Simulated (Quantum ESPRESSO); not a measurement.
# The valence band of TiS2 as photoemission sees it, part 4 of 11

Aim: the valence spectrum of TiS2 from He I to hard X-rays, and which orbitals make each feature.

Quantum ESPRESSO 7.5; DFT, PBE, plane waves, ultrasoft GBRV pseudopotentials, scalar-relativistic (the session's first sound run).

So far. Step 2 (The base run: self-consistent run): The run ends at a pressure of 0.55 GPa, with forces up to 0.13 eV/Å.

## 4. Projected DOS and spectra (continued)

Sums over each group's atoms; left-over states aren't shared out by site. Site centres, by row:

| group | element | shell | occupied states | centre of occupied part (eV) | centre up to the window's top (eV) |
| --- | --- | --- | --- | --- | --- |
| Ti | Ti | 4s | 1.636 | -8.386 | -3.968 |
| Ti | Ti | 3d | 6.909 | -3.365 | 0.7193 |
| S | S | 3s | 11.12 | -11.68 | -11.16 |
| S | S | 3p | 27.59 | -2.861 | -1.759 |

Shapes are the site's partial DOS without matrix elements, which overweights lines from ligand s bands. Emission peaks, by row:

| line | energy (eV) | height (%) |
| --- | --- | --- |
| Ti L-alpha | -12 | 8.877 |
| Ti L-alpha | -4.098 | 32.59 |
| Ti L-alpha | -2.748 | 100 |
| S K-beta | -4.048 | 76.48 |
| S K-beta | -2.698 | 100 |
| S K-beta, E along x | -4.048 | 80.32 |
| S K-beta, E along x | -2.698 | 101.7 |
| S K-beta, E along y | -4.048 | 80.32 |
| S K-beta, E along y | -2.698 | 101.7 |
| S K-beta, E along z | -3.998 | 69.06 |
| S K-beta, E along z | -2.748 | 96.86 |
| S K-beta, E along z | -1.698 | 85.35 |
| S L2,3 | -12 | 100 |

Recipe: projected DOS times atomic cross section and asymmetry factor (linear light, 0° from the polarisation), occupied states only, Fermi edge at 20 K, a Lorentzian width of 0.2 eV growing by 0.03 eV per eV of binding energy, and a resolution of 0.6 eV. Curves are cut 10 eV under the photon energy, above any shell that the free atom's threshold puts out of reach, or at the lower edge of the window: 10.9 eV at 21.2 eV, 15.3 eV at 100 eV, 15.3 eV at 250 eV, 15.3 eV at 1486.7 eV and 15.3 eV at 8047.8 eV. A star in tables and legends marks shells that hold the states left over by the projection (1.1 % of the filled ones), a stand-in for orbitals that the files don't project on. Matrix elements of the solid and inelastic losses aren't modelled, nor non-dipole terms, which matter above 3 keV.

Share of each shell in the spectrum's area (%), by photon energy:

| shell | 21.2 eV | 100 eV | 250 eV | 1486.7 eV | 8047.8 eV |
| --- | --- | --- | --- | --- | --- |
| Ti 4s | 0.2 | 0.6 | 0.8 | 2.2 | 4.2 |
| Ti 3d | 18.5 | 33.1 | 17.5 | 2.2 | 0.1 |
| S 3s | 0.0 | 20.4 | 27.8 | 65.5 | 89.8 |
| S 3p | 81.2 | 45.8 | 53.8 | 29.9 | 5.9 |

The DOS is smeared over a finite mesh, so a small value at the Fermi level depends on both. At the Fermi level the DOS is 0.49 states/eV a cell, a small value.

## 5. The base run: bands

The bands are solved at chosen points on the fixed potential.

Input file bands.in:

```
&control
  calculation = 'bands'
  prefix = 'pes'
  outdir = './tmp'
  pseudo_dir = './pp'
  verbosity = 'high'
/
&system
  ibrav = 0
  nat = 9
  ntyp = 2
  ecutwfc = 40.0
  ecutrho = 200.0
  occupations = 'smearing'
  nbnd = 58
  smearing = 'fd'
  degauss = 0.00367
/
&electrons
  conv_thr = 5.4e-08
  mixing_beta = 0.5
  electron_maxstep = 120
  diago_full_acc = .true.
/
ATOMIC_SPECIES
Ti 47.8670 ti_pbe_v1.4.uspp.F.UPF
S 32.0600 s_pbe_v1.4.uspp.F.UPF
CELL_PARAMETERS angstrom
 3.425741693 0.000000000 0.000000000
 -1.712870846 2.966779333 0.000000000
 0.000000000 0.000000000 18.051764491
ATOMIC_POSITIONS crystal
Ti 0.333333333 0.666666667 0.163140890
Ti 0.333333333 0.666666667 0.837081630
Ti 0.333333333 0.666666667 0.499787610
S 0.000000000 0.000000000 0.422094390
S 0.000000000 0.000000000 0.085594680
S 0.000000000 0.000000000 0.759283810
S 0.666666667 0.333333333 0.240879460
S 0.666666667 0.333333333 0.914682480
S 0.666666667 0.333333333 0.577455040
K_POINTS crystal
93
 0.00000000 0.00000000 0.00000000 1
 0.05000000 0.00000000 0.00000000 1
 0.10000000 0.00000000 0.00000000 1
 0.15000000 0.00000000 0.00000000 1
 0.20000000 0.00000000 0.00000000 1
 0.25000000 0.00000000 0.00000000 1
 ! [... 85 more points ...]
 0.33333300 0.33333300 0.05000000 1
 0.33333300 0.33333300 0.00000000 1
```

Started as:

```bash
$ OMP_NUM_THREADS=1 mpirun -n 4 pw.x -nk 4 -in bands.in > bands.out
```

The log of the run:

```text
[banner, memory and clock lines left out]
Program PWSCF v.7.5 starts

          URL

     Atomic positions and unit cell read from directory:
     ./tmp/pes.save/

     Message from routine setup:
     using ibrav=0 with symmetry is DISCOURAGED, use correct ibrav instead

     G-vector sticks info

     bravais-lattice index     =            0
     lattice parameter (alat)  =       6.4737  a.u.
     unit-cell volume          =    1238.1011 (a.u.)^3
     number of atoms/cell      =            9
     number of atomic types    =            2
     number of electrons       =        72.00
     number of Kohn-Sham states=           58
     kinetic-energy cutoff     =      40.0000  Ry
     charge density cutoff     =     200.0000  Ry
     Exchange-correlation=  SLA  PW   PBX  PBC
                           (   1   4   3   4   0   0   0)

     celldm(1)=   6.473714  celldm(2)=   0.000000  celldm(3)=   0.000000
     celldm(4)=   0.000000  celldm(5)=   0.000000  celldm(6)=   0.000000

     crystal axes: (cart. coord. in units of alat)
               a(1) = (   1.000000   0.000000   0.000000 )
               a(2) = (  -0.500000   0.866025   0.000000 )
               a(3) = (   0.000000   0.000000   5.269447 )

     reciprocal axes: (cart. coord. in units 2 pi/alat)
               b(1) = (  1.000000  0.577350 -0.000000 )
               b(2) = (  0.000000  1.154701  0.000000 )
               b(3) = (  0.000000 -0.000000  0.189773 )

     PseudoPot. # 1 for Ti read from file:
     ./pp/ti_pbe_v1.4.uspp.F.UPF
     Pseudo is Ultrasoft + core correction, Zval = 12.0
     Generated by new atomic code, or converted to UPF format
     Using radial grid of  851 points,  6 beta functions with:
                l(1) =   0
                l(2) =   0
                l(3) =   1
                l(4) =   1
                l(5) =   2
                l(6) =   2
     Q(r) pseudized with  6 coefficients,  rinner =    1.000   1.000   1.000
                                                       1.000   1.000

     PseudoPot. # 2 for S  read from file:
     ./pp/s_pbe_v1.4.uspp.F.UPF
     Pseudo is Ultrasoft + core correction, Zval =  6.0
     Generated by new atomic code, or converted to UPF format
     Using radial grid of  907 points,  6 beta functions with:
                l(1) =   0
                l(2) =   0
                l(3) =   1
                l(4) =   1
                l(5) =   2
                l(6) =   2
     Q(r) pseudized with  8 coefficients,  rinner =    1.300   1.300   1.300
                                                       1.300   1.300

     atomic species   valence    mass     pseudopotential
     Ti               12.00    47.86700     Ti( 1.00)
     S                 6.00    32.06000     S ( 1.00)

      6 Sym. Ops. (no inversion) found

                                    s                        frac. trans.

      isym =  1     identity

 cryst.   s( 1) = (     1          0          0      )
                  (     0          1          0      )
                  (     0          0          1      )

 cart.    s( 1) = (  1.0000000  0.0000000  0.0000000 )
                  (  0.0000000  1.0000000  0.0000000 )
                  (  0.0000000  0.0000000  1.0000000 )

      isym =  2     120 deg rotation - cryst. axis [0,0,1]

 cryst.   s( 2) = (     0          1          0      )
                  (    -1         -1          0      )
                  (     0          0          1      )

 cart.    s( 2) = ( -0.5000000 -0.8660254  0.0000000 )
                  (  0.8660254 -0.5000000  0.0000000 )
                  (  0.0000000  0.0000000  1.0000000 )

      isym =  3     120 deg rotation - cryst. axis [0,0,-1]

 cryst.   s( 3) = (    -1         -1          0      )
                  (     1          0          0      )
                  (     0          0          1      )

 cart.    s( 3) = ( -0.5000000  0.8660254  0.0000000 )
                  ( -0.8660254 -0.5000000  0.0000000 )
                  (  0.0000000  0.0000000  1.0000000 )

      isym =  4     inv. 180 deg rotation - cart. axis [1,0,0]

 cryst.   s( 4) = (    -1          0          0      )
                  (     1          1          0      )
                  (     0          0          1      )

 cart.    s( 4) = ( -1.0000000  0.0000000  0.0000000 )
                  (  0.0000000  1.0000000  0.0000000 )
                  (  0.0000000  0.0000000  1.0000000 )

      isym =  5     inv. 180 deg rotation - cryst. axis [0,1,0]

 cryst.   s( 5) = (     1          1          0      )
                  (     0         -1          0      )
                  (     0          0          1      )

 cart.    s( 5) = (  0.5000000  0.8660254  0.0000000 )
                  (  0.8660254 -0.5000000  0.0000000 )
                  (  0.0000000  0.0000000  1.0000000 )

      isym =  6     inv. 180 deg rotation - cryst. axis [1,1,0]

 cryst.   s( 6) = (     0         -1          0      )
                  (    -1          0          0      )
                  (     0          0          1      )

 cart.    s( 6) = (  0.5000000 -0.8660254  0.0000000 )
                  ( -0.8660254 -0.5000000  0.0000000 )
                  (  0.0000000  0.0000000  1.0000000 )

   Cartesian axes

     site n.     atom                  positions (alat units)
         1        Ti     tau(   1) = (  -0.0000000   0.5773503   0.8596623  )
         2        Ti     tau(   2) = (  -0.0000000   0.5773503   4.4109573  )
         3        Ti     tau(   3) = (  -0.0000000   0.5773503   2.6336044  )
         4        S      tau(   4) = (   0.0000000   0.0000000   2.2242040  )
         5        S      tau(   5) = (   0.0000000   0.0000000   0.4510366  )
         6        S      tau(   6) = (   0.0000000   0.0000000   4.0010058  )
         7        S      tau(   7) = (   0.5000000   0.2886751   1.2693016  )
         8        S      tau(   8) = (   0.5000000   0.2886751   4.8198709  )
         9        S      tau(   9) = (   0.5000000   0.2886751   3.0428688  )

   Crystallographic axes

     site n.     atom                  positions (cryst. coord.)
         1        Ti     tau(   1) = (  0.3333333  0.6666667  0.1631409  )
         2        Ti     tau(   2) = (  0.3333333  0.6666667  0.8370816  )
         3        Ti     tau(   3) = (  0.3333333  0.6666667  0.4997876  )
         4        S      tau(   4) = (  0.0000000  0.0000000  0.4220944  )
         5        S      tau(   5) = (  0.0000000  0.0000000  0.0855947  )
         6        S      tau(   6) = (  0.0000000  0.0000000  0.7592838  )
         7        S      tau(   7) = (  0.6666667  0.3333333  0.2408795  )
         8        S      tau(   8) = (  0.6666667  0.3333333  0.9146825  )
         9        S      tau(   9) = (  0.6666667  0.3333333  0.5774550  )

[...]
k(   12) = (   0.4833333   0.3175426   0.0000000), wk =   0.0215054
        k(   13) = (   0.4666666   0.3464100   0.0000000), wk =   0.0215054
        k(   14) = (   0.4499999   0.3752775   0.0000000), wk =   0.0215054
        k(   15) = (   0.4333332   0.4041450   0.0000000), wk =   0.0215054
        k(   16) = (   0.4166665   0.4330124   0.0000000), wk =   0.0215054
[...]
cryst. coord.
[...]
k(   86) = (   0.3333330   0.3333330   0.3500000), wk =   0.0215054
        k(   87) = (   0.3333330   0.3333330   0.3000000), wk =   0.0215054
        k(   88) = (   0.3333330   0.3333330   0.2500000), wk =   0.0215054
        k(   89) = (   0.3333330   0.3333330   0.2000000), wk =   0.0215054
        k(   90) = (   0.3333330   0.3333330   0.1500000), wk =   0.0215054
        k(   91) = (   0.3333330   0.3333330   0.1000000), wk =   0.0215054
        k(   92) = (   0.3333330   0.3333330   0.0500000), wk =   0.0215054
        k(   93) = (   0.3333330   0.3333330   0.0000000), wk =   0.0215054

     Dense  grid:    59319 G-vectors     FFT dimensions: (  30,  30, 160)

     Smooth grid:    42191 G-vectors     FFT dimensions: (  27,  27, 144)

     Dynamical RAM for                 wfc:       4.68 MB

     Dynamical RAM for     wfc (w. buffer):       4.68 MB

     Dynamical RAM for           str. fact:       1.81 MB

     Dynamical RAM for           local pot:       0.00 MB

     Dynamical RAM for          nlocal pot:      13.07 MB

     Dynamical RAM for                qrad:       2.27 MB

     Dynamical RAM for          rho,v,vnew:       6.01 MB

     Dynamical RAM for           G-vectors:       3.72 MB

     Dynamical RAM for          h,s,v(r/c):       0.62 MB

     Dynamical RAM for          <psi|beta>:       0.14 MB

     Dynamical RAM for                 psi:       9.36 MB

     Dynamical RAM for                hpsi:       9.36 MB

     Dynamical RAM for                spsi:       9.36 MB

     Dynamical RAM for      wfcinit/wfcrot:       9.44 MB

     Dynamical RAM for           addusdens:      44.12 MB

     Check: negative core charge=   -0.000003

     The potential is recalculated from file :
     ./tmp/pes.save/charge-density

     negative rho (up, down):  4.842E-03 0.000E+00
     Starting wfcs are   54 randomized atomic wfcs +    4 random wfcs

     Band Structure Calculation
     Davidson diagonalization with overlap

     Computing kpt #:     1  of    24 on this pool
     c_bands:  1 eigenvalues not converged

     Computing kpt #:     2  of    24 on this pool

     Computing kpt #:     3  of    24 on this pool

     Computing kpt #:     4  of    24 on this pool

     Computing kpt #:     5  of    24 on this pool

     Computing kpt #:     6  of    24 on this pool

     Computing kpt #:     7  of    24 on this pool

     Computing kpt #:     8  of    24 on this pool

     Computing kpt #:     9  of    24 on this pool

     Computing kpt #:    10  of    24 on this pool

     Computing kpt #:    11  of    24 on this pool

     Computing kpt #:    12  of    24 on this pool

     Computing kpt #:    13  of    24 on this pool

     Computing kpt #:    14  of    24 on this pool

     Computing kpt #:    15  of    24 on this pool

     Computing kpt #:    16  of    24 on this pool

     Computing kpt #:    17  of    24 on this pool

     Computing kpt #:    18  of    24 on this pool

     Computing kpt #:    19  of    24 on this pool

     Computing kpt #:    20  of    24 on this pool

     Computing kpt #:    21  of    24 on this pool

     Computing kpt #:    22  of    24 on this pool

     Computing kpt #:    23  of    24 on this pool

     Computing kpt #:    24  of    24 on this pool

     ethr =  7.50E-11,  avg # of iterations = 69.0

     End of band structure calculation

          k = 0.0000 0.0000 0.0000 (  5361 PWs)   bands (ev):

   -50.7212 -50.7206 -50.7194 -26.9514 -26.9511 -26.9499 -26.9025 -26.9025
   -26.9014 -26.9014 -26.9008 -26.9008  -6.6770  -6.5529  -6.5340  -5.4106
    -5.3691  -5.1691   1.9181   2.5405   2.6186   4.1165   4.1165   4.1318
     4.1318   4.1338   4.1338   5.2663   5.3528   6.5754   6.9021   6.9021
     6.9200   6.9200   6.9720   6.9720   7.4030   7.4030   7.4056   7.4056
     7.4105   7.4105   7.9253   8.3202   8.3490  10.5365  10.5365  10.6425
    10.6425  10.6584  10.6584  13.1199  13.2557  13.2876  13.5073  14.5876
    14.6356  16.5029

          k = 0.0500 0.0289 0.0000 (  5361 PWs)   bands (ev):

   -50.7209 -50.7203 -50.7191 -26.9508 -26.9505 -26.9493 -26.9055 -26.9045
   -26.9039 -26.9032 -26.9021 -26.9015  -6.6478  -6.5242  -6.5053  -5.4009
    -5.3598  -5.1623   1.9533   2.5678   2.6452   4.0200   4.0317   4.0534
     4.1275   4.1399   4.1480   5.3710   5.4482   6.5828   6.6070   6.6276
     6.6584   6.7094   6.7510   6.7795   7.5170   7.5239   7.5304   7.5779
     7.5854   7.5960   7.9775   8.3811   8.4114  10.4363  10.4971  10.5142
    10.5566  10.5881  10.6537  13.3077  13.4235  13.4557  13.6306  14.6975
    14.7529  16.3332

          k = 0.1000 0.0577 0.0000 (  5335 PWs)   bands (ev):

   -50.7201 -50.7195 -50.7183 -26.9491 -26.9488 -26.9476 -26.9144 -26.9134
   -26.9128 -26.9052 -26.9041 -26.9035  -6.5618  -6.4395  -6.4208  -5.3723
[...]
15.0879  16.0499

          k = 0.1500 0.0866 0.0000 (  5307 PWs)   bands (ev):

[...]
15.3862  15.9178

          k = 0.2000 0.1155 0.0000 (  5313 PWs)   bands (ev):

[...]
15.3892  15.6862

          k = 0.2500 0.1443 0.0000 (  5319 PWs)   bands (ev):

[...]
15.1645  15.6120

          k = 0.3000 0.1732 0.0000 (  5303 PWs)   bands (ev):

[...]
15.1144  15.4037

          k = 0.3500 0.2021 0.0000 (  5285 PWs)   bands (ev):

[...]
14.7840  15.2173

          k = 0.4000 0.2309 0.0000 (  5266 PWs)   bands (ev):

[...]
14.3793  15.0103

          k = 0.4500 0.2598 0.0000 (  5262 PWs)   bands (ev):

[...]
14.0789  14.8873

          k = 0.5000 0.2887 0.0000 (  5238 PWs)   bands (ev):

[...]
14.0462  14.9177

          k = 0.4833 0.3175 0.0000 (  5234 PWs)   bands (ev):

[...]
14.0704  14.9570

          k = 0.4667 0.3464 0.0000 (  5246 PWs)   bands (ev):

[...]
14.1296  15.0712

          k = 0.4500 0.3753 0.0000 (  5262 PWs)   bands (ev):

[...]
14.2538  15.2031

          k = 0.4333 0.4041 0.0000 (  5266 PWs)   bands (ev):

[...]
k = 0.4167 0.4330 0.0000 (  5280 PWs)   bands (ev):

[...]
15.1480  15.4741

          k = 0.3500 0.2021 0.0949 (  5298 PWs)   bands (ev):

[...]
14.9162  15.2532

          k = 0.4000 0.2309 0.0949 (  5264 PWs)   bands (ev):

[...]
14.5254  14.9615

          k = 0.4500 0.2598 0.0949 (  5260 PWs)   bands (ev):

[...]
14.2480  14.6874

          k = 0.5000 0.2887 0.0949 (  5256 PWs)   bands (ev):

[...]
14.0827  14.5798

          k = 0.4833 0.3175 0.0949 (  5262 PWs)   bands (ev):

[...]
14.1320  14.6336

          k = 0.4667 0.3464 0.0949 (  5270 PWs)   bands (ev):

[...]
14.2815  14.7926

          k = 0.4500 0.3753 0.0949 (  5274 PWs)   bands (ev):

[...]
4.9654   4.9948   5.1193   5.4016   7.2947   7.4671   7.4790   8.4458
     8.4474   8.4563   8.7266   8.7573   8.7594  10.2533  10.3342  10.3516
    10.7551  10.7852  11.0948  13.1272  13.5988  13.6037  13.8929  14.5105
    14.5253  15.0490

          k = 0.4333 0.4041 0.0949 (  5262 PWs)   bands (ev):

   -50.7095 -50.7089 -50.7076 -27.0193 -27.0183 -27.0178 -26.9438 -26.9427
   -26.9422 -26.9259 -26.9256 -26.9244  -5.0930  -5.0527  -5.0470  -4.9326
    -4.9261  -4.8845   1.9118   1.9532   1.9601   2.7254   2.9590   2.9864
     4.0882   4.0953   4.1208   4.1346   4.1738   4.1759   4.7217   4.7526
     4.8771   4.8943   4.9196   5.3203   7.4514   7.6201   7.6323   8.4660
[... further rows ...]
```

Wall time 3.8 min (4 MPI ranks of Arm Neoverse V1, shared host); 15 min of CPU time.

Electronic bands along the path, in eV, zero at the Fermi level; v1 is the highest filled band, c1 the lowest empty one:

| point | v4 | v3 | v2 | v1 | c1 | c2 | c3 | c4 |
| --- | --- | --- | --- | --- | --- | --- | --- | --- |
| Γ | -0.04 | -0.04 | 0.01 | 0.01 | 0.45 | 0.45 | 0.45 | 0.45 |
| halfway | -1.25 | -1.19 | -0.90 | -0.75 | 0.37 | 0.45 | 0.48 | 1.44 |
| M | -1.63 | -1.52 | -1.41 | -1.40 | 0.09 | 0.10 | 0.23 | 1.47 |
| halfway | -2.27 | -2.19 | -1.87 | -1.84 | 0.69 | 0.71 | 0.85 | 1.54 |
| K | -2.32 | -2.32 | -2.29 | -2.29 | 1.08 | 1.09 | 1.09 | 1.55 |
| halfway | -2.00 | -1.11 | -1.09 | -0.88 | 0.74 | 0.83 | 0.83 | 1.27 |
| Γ | -0.04 | -0.04 | 0.01 | 0.01 | 0.45 | 0.45 | 0.45 | 0.45 |
| halfway | -0.02 | -0.02 | 0.01 | 0.01 | 0.45 | 0.45 | 0.45 | 0.45 |
| A | -0.01 | -0.01 | 0.00 | 0.00 | 0.45 | 0.45 | 0.45 | 0.45 |
| halfway | -1.23 | -1.20 | -1.03 | -0.66 | 0.37 | 0.43 | 0.50 | 1.44 |
| L | -1.50 | -1.47 | -1.46 | -1.36 | 0.02 | 0.19 | 0.20 | 1.47 |
| halfway | -2.23 | -2.10 | -2.06 | -1.74 | 0.65 | 0.80 | 0.81 | 1.54 |
| H | -2.43 | -2.42 | -2.24 | -2.24 | 1.08 | 1.09 | 1.09 | 1.51 |
| halfway | -2.00 | -1.20 | -0.95 | -0.94 | 0.76 | 0.77 | 0.87 | 1.22 |
| A | -0.01 | -0.01 | 0.00 | 0.00 | 0.45 | 0.45 | 0.45 | 0.45 |
| jump to L | -1.50 | -1.47 | -1.46 | -1.36 | 0.02 | 0.19 | 0.20 | 1.47 |
| halfway | -1.51 | -1.51 | -1.44 | -1.38 | 0.04 | 0.15 | 0.22 | 1.47 |
| M | -1.63 | -1.52 | -1.41 | -1.40 | 0.09 | 0.10 | 0.23 | 1.47 |
| jump to H | -2.43 | -2.42 | -2.24 | -2.24 | 1.08 | 1.09 | 1.09 | 1.51 |
| halfway | -2.37 | -2.37 | -2.26 | -2.26 | 1.08 | 1.09 | 1.09 | 1.53 |
| K | -2.32 | -2.32 | -2.29 | -2.29 | 1.08 | 1.09 | 1.09 | 1.55 |

On this path the gap is indirect, 0.01 eV, with the valence top at Γ and the conduction bottom at L. The least direct gap is 0.43 eV.

(Continued in part 5 of 11.)

[Logs are printed without paths, hosts, clocks, repeated set-up lines and the standing remarks that a program may print on its own settings, such as how far it seeks lower states.]

[Hosts, paths, dates, database ids (printed as entryN), source tags and the programs' standing remarks are cut or masked in the printed files.]

[Maps of the electrostatic potential energy from the unnamed code leave out the sawtooth potential of an applied field or a dipole correction, so their vacuum need not be flat; work functions include it.]

[Peak lists hold at most the 14 tallest peaks of each spectrum; further lines can be left out.]
